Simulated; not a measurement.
# Pt (Fm-3m) as a conductor: channels at the Fermi level, part 3 of 3

Wanted: the ballistic conductance of Pt (Fm-3m) along low-index directions, as a figure of merit for narrow wires.

unnamed code; plane-wave DFT, r2SCAN, PAW files; ballistic transport by layer matching (Landauer), zero bias.

So far, lead conductance per cell (G₀): step 3 (current along the normal of (100)) 2.07.

## (6) Current along the normal of (210)

The cell is set up so that its first two vectors span the (210) plane. A perfect crystal passes every channel, so the count of right-moving states at the Fermi level is the result.

System of this step: Pt. It takes space group Fm-3m (No. 225, cubic). The conventional cell has a = 3.922 Å, b = 3.922 Å, c = 3.922 Å, α = 90.00°, β = 90.00°, γ = 90.00°. Nearest to Pt lie 12 Pt at 2.77 Å. built on the (2 1 0) plane.

Contents of input.yaml:

```yaml
crystal:
  lattice:
    - [4.8032044366, 0.0, 0.0]
    - [1.6010681455, 3.58009721, 0.0]
    - [1.6010681455, -0.716019442, 3.5077645577]
  atoms:
    - { symbol: Pt, position: [0.0, 0.0, 0.0] }
    - { symbol: Pt, position: [0.5, 0.75, 0.25] }
    - { symbol: Pt, position: [0.0, 0.5, 0.5] }
    - { symbol: Pt, position: [0.5, 0.25, 0.75] }
hamiltonian:
  xc: r2scan
scf:
  occupations: { method: methfessel_paxton, width: 0.1 }
kpoints:
  mp_grid: { grid: [10, 11, 11] }
output:
  transmission:
    leads: [[0, 0]]
    kmesh: [22, 24]
    e_range: [-0.27, 0.27]
    de: 0.036
```

Command:

```console
dft run input.yaml --threads 2 --pin off --max-ram 4096MiB --backend cpu --events-out ev --progress --plain --runs-dir out
```

Numbers of over 12 decimals in the logs are rounded to 6 here.

What it wrote:

```text
Warning: crystal.symmetry: narrowed to the stabiliser of the k-point mesh — unitary ops 64 → 16; excluded 48 operations that carry a point of the 10×11×11 mesh (shift [0, 0, 0]) off the mesh (the run samples exactly the mesh kpoints.mp_grid names, as under crystal.symmetry.detect: false, and its converged state has the mesh's symmetry, not the crystal's; ε∞, the Born charges and the force constants of a linear response (`dielectric:` by the response, `phonons.method: dfpt`) are averaged over those of the crystal's operations that the state keeps within a tolerance, where `mesh_tensors`, `unaveraged_element` or `gamma_mean_max_change_ev_ang2` stands beside them; [rest of the remark cut]
Engine: dft, aarch64-unknown-linux-gnu
Pseudopotentials: kind: paw
Pseudopotential: Pt, paw, valence charge 18, recommended cutoff 500 eV (meta_gga), Pt.paw
Functional definition: r2SCAN
  parameter k0 = 0.174
  parameter k1 = 0.065
  parameter a1 = 4.9479
  exchange = r2scan_x(k0 = k0, k1 = k1, a1 = a1)
  correlation = r2scan_c
Crystal: 4 atoms, lattice volume = 60.319 Å³
Basis set: ecut = 500 eV, 1535 PW (Γ), exchange–correlation on 144×120×120 points (64 copies of the dense FFT grid, shifted against one another)
Bands: 44, of which v1, the nominal top of the filled ones, is band 36 counted from 1 (35 counted from 0)
Symmetry: 16 space group operations
k-points: 336 of 1210
Non-local potential: Pt, projectors of the file, l = 0: 3, l = 1: 2, l = 2: 2, l = 3: 1
PAW form: soft (Blöchl's): semilocal exchange-correlation on the pseudo side does not see the compensation charge
PAW frozen core: Pt, regenerated for the run's functional (the file was generated under x = pbe(κ = 0.804, μ = 0.219515), c = pbe(β = 0.066725))
PAW one-centre angular grid: Pt, 590 points (default); XC on 160 Gauss nodes
Initial density: superposition of atomic densities (neutral atoms: chi_scale 0, normalization atom), corrected by the library's trained network
Initial wavefunctions: pseudopotential atomic-orbital guess
Functional: x = r2scan, c = r2scan; τ floored in thin density (d = 2e-4 eV/Å³)
SCF iter   1: F=—  HF=-50147.115006 eV  |F-HF|=—  |Δ(HF+E_count)|=         —  Δρ=1.37e-2  dr2=8.52e-2  dr2_τ=4.68e-2  ethr=1.77e-3  ⟨swp⟩=5.7  Hψ=52630  notcnv=0  defer=58
preconditioner: auto → Kerker (q_TF=auto, 2.810 Å⁻¹)  [metal: Δε(μ)=0.003 eV  Ē_g=9.746 eV  σ=0.100 eV  W_gap=0.02  n_scr=22 (ndim 8)  ℏωp=30.2 eV  f_vac=0.000  D(μ)=8.95/eV (n_scr^D=130)]
SCF iter   2: F=—  HF=-50147.133292 eV  |F-HF|=—  |Δ(HF+E_count)|=   1.83e-2  S|Δr|=    0.00e0  Δρ=6.58e-3  dr2=1.67e-2  dr2_τ=2.56e-3  ethr=1.18e-4  ⟨swp⟩=2.0  Hψ=23154  notcnv=0  defer=433
SCF iter   3: F=—  HF=-50147.134289 eV  |F-HF|=—  |Δ(HF+E_count)|=   9.97e-4  S|Δr|=    0.00e0  Δρ=1.67e-3  dr2=9.99e-4  dr2_τ=4.88e-5  ethr=2.32e-5  ⟨swp⟩=2.0  Hψ=20107  notcnv=0  defer=433
SCF iter   4: F=—  HF=-50147.134818 eV  |F-HF|=—  |Δ(HF+E_count)|=   5.30e-4  S|Δr|=    0.00e0  Δρ=3.87e-4  dr2=5.88e-5  dr2_τ=4.62e-6  ethr=1.39e-6  ⟨swp⟩=2.0  Hψ=20714  notcnv=0  defer=433
SCF iter   5: F=—  HF=-50147.134885 eV  |F-HF|=—  |Δ(HF+E_count)|=   6.66e-5  S|Δr|=    0.00e0  Δρ=1.19e-4  dr2=7.23e-6  dr2_τ=3.98e-7  ethr=8.16e-8  ⟨swp⟩=2.3  Hψ=24013  notcnv=0  defer=433
SCF iter   6: F=—  HF=-50147.134894 eV  |F-HF|=—  |Δ(HF+E_count)|=   8.41e-6  S|Δr|=    0.00e0  Δρ=2.43e-5  dr2=3.04e-7  dr2_τ=5.83e-8  ethr=1.00e-8  ⟨swp⟩=2.0  Hψ=20909  notcnv=0  defer=433
SCF iter   7: F=-50147.134894 eV  HF=-50147.134894 eV  |F-HF|=6.89e-9  |Δ(HF+E_count)|=   1.11e-7  S|Δr|=    0.00e0  Δρ=8.97e-6  dr2=3.94e-8  dr2_τ=1.30e-9  ethr=1.39e-10  ⟨swp⟩=6.3  Hψ=36071  notcnv=0
SCF 1 converged in 7 iterations: F = -50147.134894 eV  dr2 = 3.94e-8
[...]
transmission: 216 of 2128 steps passed
transmission: 432 of 2128 steps passed
transmission: 640 of 2128 steps passed
WARN: the run was ended behind the SCF: a stop after 712 completed steps of the transmission. The result of record stands; what else was asked for is given out only as far as it was finished by then, or is formed of that. The run will not end as completed
SCF converged after 7 iterations
Stability not checked: this state was not tested for a lower state beside it, because cold or Methfessel-Paxton smearing, or corrected tetrahedra, fill the levels in a way that the test cannot read (fill_not_monotonic; see scf.lower_state_search)
Free energy (F): -50147.134894 eV
Harris-Foulkes:  -50147.134894 eV  (|F-HF|=6.89e-9)
Internal energy: -50147.131096 eV  (E = F + TS)
E sigma→0 (E₀):  -50147.133944 eV
Entropy (-TS):   -0.003798 eV (-0.950 meV/atom)
Fermi energy:    23.115989 eV
--- Per-component energies (eV) ---
  E_band       = -588.264450
  E_kinetic    = 2553.743592
  E_local      = -5862.553635  (includes V_loc(G=0)·N_el)
  E_nonlocal   = 808.081574
  E_hartree    = 2184.438091
  E_xc         = -1001.686837
  E_vxc        = -1351.895374  (∫ρ·V_xc dr)
  E_paw        = -37919.663085  (= ΣΔE_a)
  E_vpaw       = -1190.856411  (= ΣTr[D̂ρ^β])
  E_aug_tail   = 0.000562  (compensation charges beyond the density's cutoff)
  E_vtau       = 86.325331  (kinetic-family band-sum trace: ∫τ·v_τ [+ j·A + Jᵃ·Aᵃ] dr)
  E_ewald      = -10908.565380
  E_core_change = -0.925978  (= ΣΔE_core)
  E_smearing   = -0.003798  (= −TS)
  E_closure    = 0.000000  (closes the sum)
  Σ components = -50147.134894   (vs F -50147.134894, Δ=0.00e0)
--- Band table (eV; the first three rows and the last of 336) ---
  k-point 0: bands = [... 32 lower, 23.0783, 23.6590, 23.6596, 23.6656, 23.6656, 25.1000, 30.6972, 30.6972, ... 4 higher]
  k-point 1: bands = [... 32 lower, 22.8102, 22.9857, 23.5007, 23.5035, 23.6203, 25.7633, 29.5527, 29.9483, ... 4 higher]
  k-point 2: bands = [... 32 lower, 21.5273, 22.6231, 23.0785, 23.0883, 23.5054, 26.6118, 27.8344, 28.9244, ... 4 higher]
  k-point 335: bands = [... 32 lower, 22.3913, 22.3913, 23.1478, 23.1478, 23.3775, 23.3775, 25.1316, 25.1316, ... 4 higher]
Error: SIGTERM received: cancelled by the caller after 712 completed steps of the transmission, in an analysis behind the self-consistent cycle: that cycle's result was reported, and what else the deck asks for behind it is given out only as far as it was finished by then, or is formed of that: a resume of the run directory makes the rest
```

Run time: 72 min. Hardware: 2 threads of Arm Neoverse N1, shared host; peak memory 0.97 GiB.

The run was cut off at the time limit after its SCF cycle had converged; no result of it is taken.

The program's message: “Error: SIGTERM received: cancelled by the caller after 712 completed steps of the transmission, in an analysis behind the self-consistent cycle: that cycle's result was reported, and what else the dec …”

## (7) Sums over the Fermi surface

This step: plane-wave DFT, r2SCAN, PAW files; ballistic transport by layer matching (Landauer), zero bias; Drude sums at 300 K from the states by energy.

Numbers from this step:

| Item | Value |
| --- | --- |
| neutral level | -0.01583 eV from the run's Fermi level |
| DOS at the Fermi level | 1.912 states/eV a cell |
| DOS at the Fermi level per atom | 1.912 states/eV an atom |
| plasma energies | 9.006, 9.006, 9.006 eV |
| r.m.s. Fermi speed | 494783 m/s |
| resistivity × relaxation time, principal values | 6.03e-22, 6.03e-22, 6.03e-22 Ω m s |
| resistivity × relaxation time | 6.03e-22 Ω m s |

Conductivity over relaxation time, 300 K, Cartesian axes of the cell (S/(m s)):

```
1657420000000000131072                      0                      0
                     0 1657420000000000131072                      0
                     0                      0 1657420000000000131072
```

Table of density of states, thermal kernel of 300 K by energy, zero at the neutral level; read off at these points:

energy (eV), density of states, thermal kernel of 300 K (states/eV a cell) and a bar from the least value:
```
    -1.50       1.13 ###############
    -1.40       1.09 ###############
    -1.35       1.08 ###############
    -1.25       1.06 ##############
    -1.20       1.05 ##############
    -1.10       1.05 ##############
    -1.00       1.05 ##############
    -0.95       1.05 ##############
    -0.85       1.06 ##############
    -0.75       1.09 ###############
    -0.70       1.10 ###############
    -0.60       1.15 ################
    -0.55       1.18 ################
    -0.45       1.26 ##################
    -0.35       1.38 ####################
    -0.30       1.48 ######################
    -0.20       1.81 ############################
    -0.10       1.95 ##############################
    -0.05       1.95 ##############################
     0.00       1.91 #############################
     0.05       1.76 ###########################
     0.10       1.54 #######################
     0.20       1.19 #################
     0.30       0.94 ############
     0.35       0.86 ###########
     0.45       0.75 #########
     0.55       0.43 ###
     0.60       0.29 #
     0.70       0.26 
     0.75       0.26 
     0.85       0.26 
     0.95       0.26 
     1.00       0.26 
     1.10       0.26 
     1.20       0.26 
     1.25       0.26 
     1.35       0.26 
     1.40       0.26 
     1.50       0.26
```

Squared plasma energy, xx = yy = zz against chemical potential, zero at the neutral level:

chemical potential (eV), squared plasma energy, xx = yy = zz (eV²) and a bar from the least value:
```
    -1.50       97.5 #############################
    -1.40       97.2 ############################
    -1.35       97.1 ############################
    -1.25       97.1 ############################
    -1.20       97.1 ############################
    -1.10       97.2 ############################
    -1.00       97.5 #############################
    -0.95       97.7 #############################
    -0.85       98.1 #############################
    -0.75       98.5 #############################
    -0.70       98.7 ##############################
    -0.60       99.0 ##############################
    -0.55       99.2 ##############################
    -0.45       99.2 ##############################
    -0.35       98.7 ##############################
    -0.30       98.0 #############################
    -0.20       94.2 ##########################
    -0.10       88.3 #####################
    -0.05       85.0 ##################
     0.00       81.1 ##############
     0.05       77.1 ###########
     0.10       73.7 ########
     0.20       69.4 ####
     0.30       67.6 ###
     0.35       67.0 ##
     0.45       65.6 #
     0.55       64.5 
     0.60       65.3 #
     0.70       67.7 ###
     0.75       68.9 ####
     0.85       71.2 ######
     0.95       73.5 ########
     1.00       74.6 #########
     1.10       76.7 ###########
     1.20       78.8 ############
     1.25       79.8 #############
     1.35       81.8 ###############
     1.40       82.7 ################
     1.50       84.5 #################
```

The last column is rho x lambda for a spherical Fermi surface alone. Sharvin, by row:

| run | G per area (S/m²) | 0.75 / (G per area) (Ω m²) |
| --- | --- | --- |
| hkl100 | 2.09e15 | 3.60e-16 |
| hkl110 | 2.07e15 | 3.62e-16 |
| hkl111 | 2.07e15 | 3.63e-16 |

## (8) Summary of results

- Sharvin conductance along the normal of (100): 2.1e15 S/m²
- Sharvin conductance along the normal of (110): 2.1e15 S/m²
- Sharvin conductance along the normal of (111): 2.1e15 S/m²
- DOS at the Fermi level per atom: 1.91 states/eV an atom
- r.m.s. Fermi speed: 4.9e5 m/s
- resistivity × relaxation time: 6.0e-22 Ω m s

Pt (Fm-3m) conducts ballistically at 2.1 to 2.1×10¹⁵ S/m², above copper's free-electron value, G0 k_F²/4π = 1.14×10¹⁵ S/m² for k_F = 1.36 Å⁻¹. The mean over these directions is 2.1×10¹⁵ S/m²; for a spherical Fermi surface 3/(4 G/A) would give ρλ = 3.6×10⁻¹⁶ Ω m², and narrow wires want a small ρλ. The best direction conducts 0.97 % more than the worst; with an error estimate of up to 3.4 % on each value, that isn't resolved. This Fermi surface has several sheets, so the spherical formula is a guide alone. Not obtained: the (210) direction, whose run ended before the conductance. With the measured resistivity, 10.8 µΩ cm at 300 K (CRC Handbook of Chemistry and Physics, 84th ed., 2003, Electrical Resistivity of Pure Metals), ρτ gives a relaxation time of 5.6 fs and a mean free path near 2.8 nm. A ballistic conductance counts channels; it says nothing of how often electrons scatter. Spin-orbit coupling is left out, which matters for Pt.

[Logs are printed without paths, hosts, clocks, repeated set-up lines and the standing remarks that a program may print on its own settings, such as how far it seeks lower states.]

[Hosts, paths, dates, database ids (printed as entryN), source tags and the programs' standing remarks are cut or masked in the printed files.]
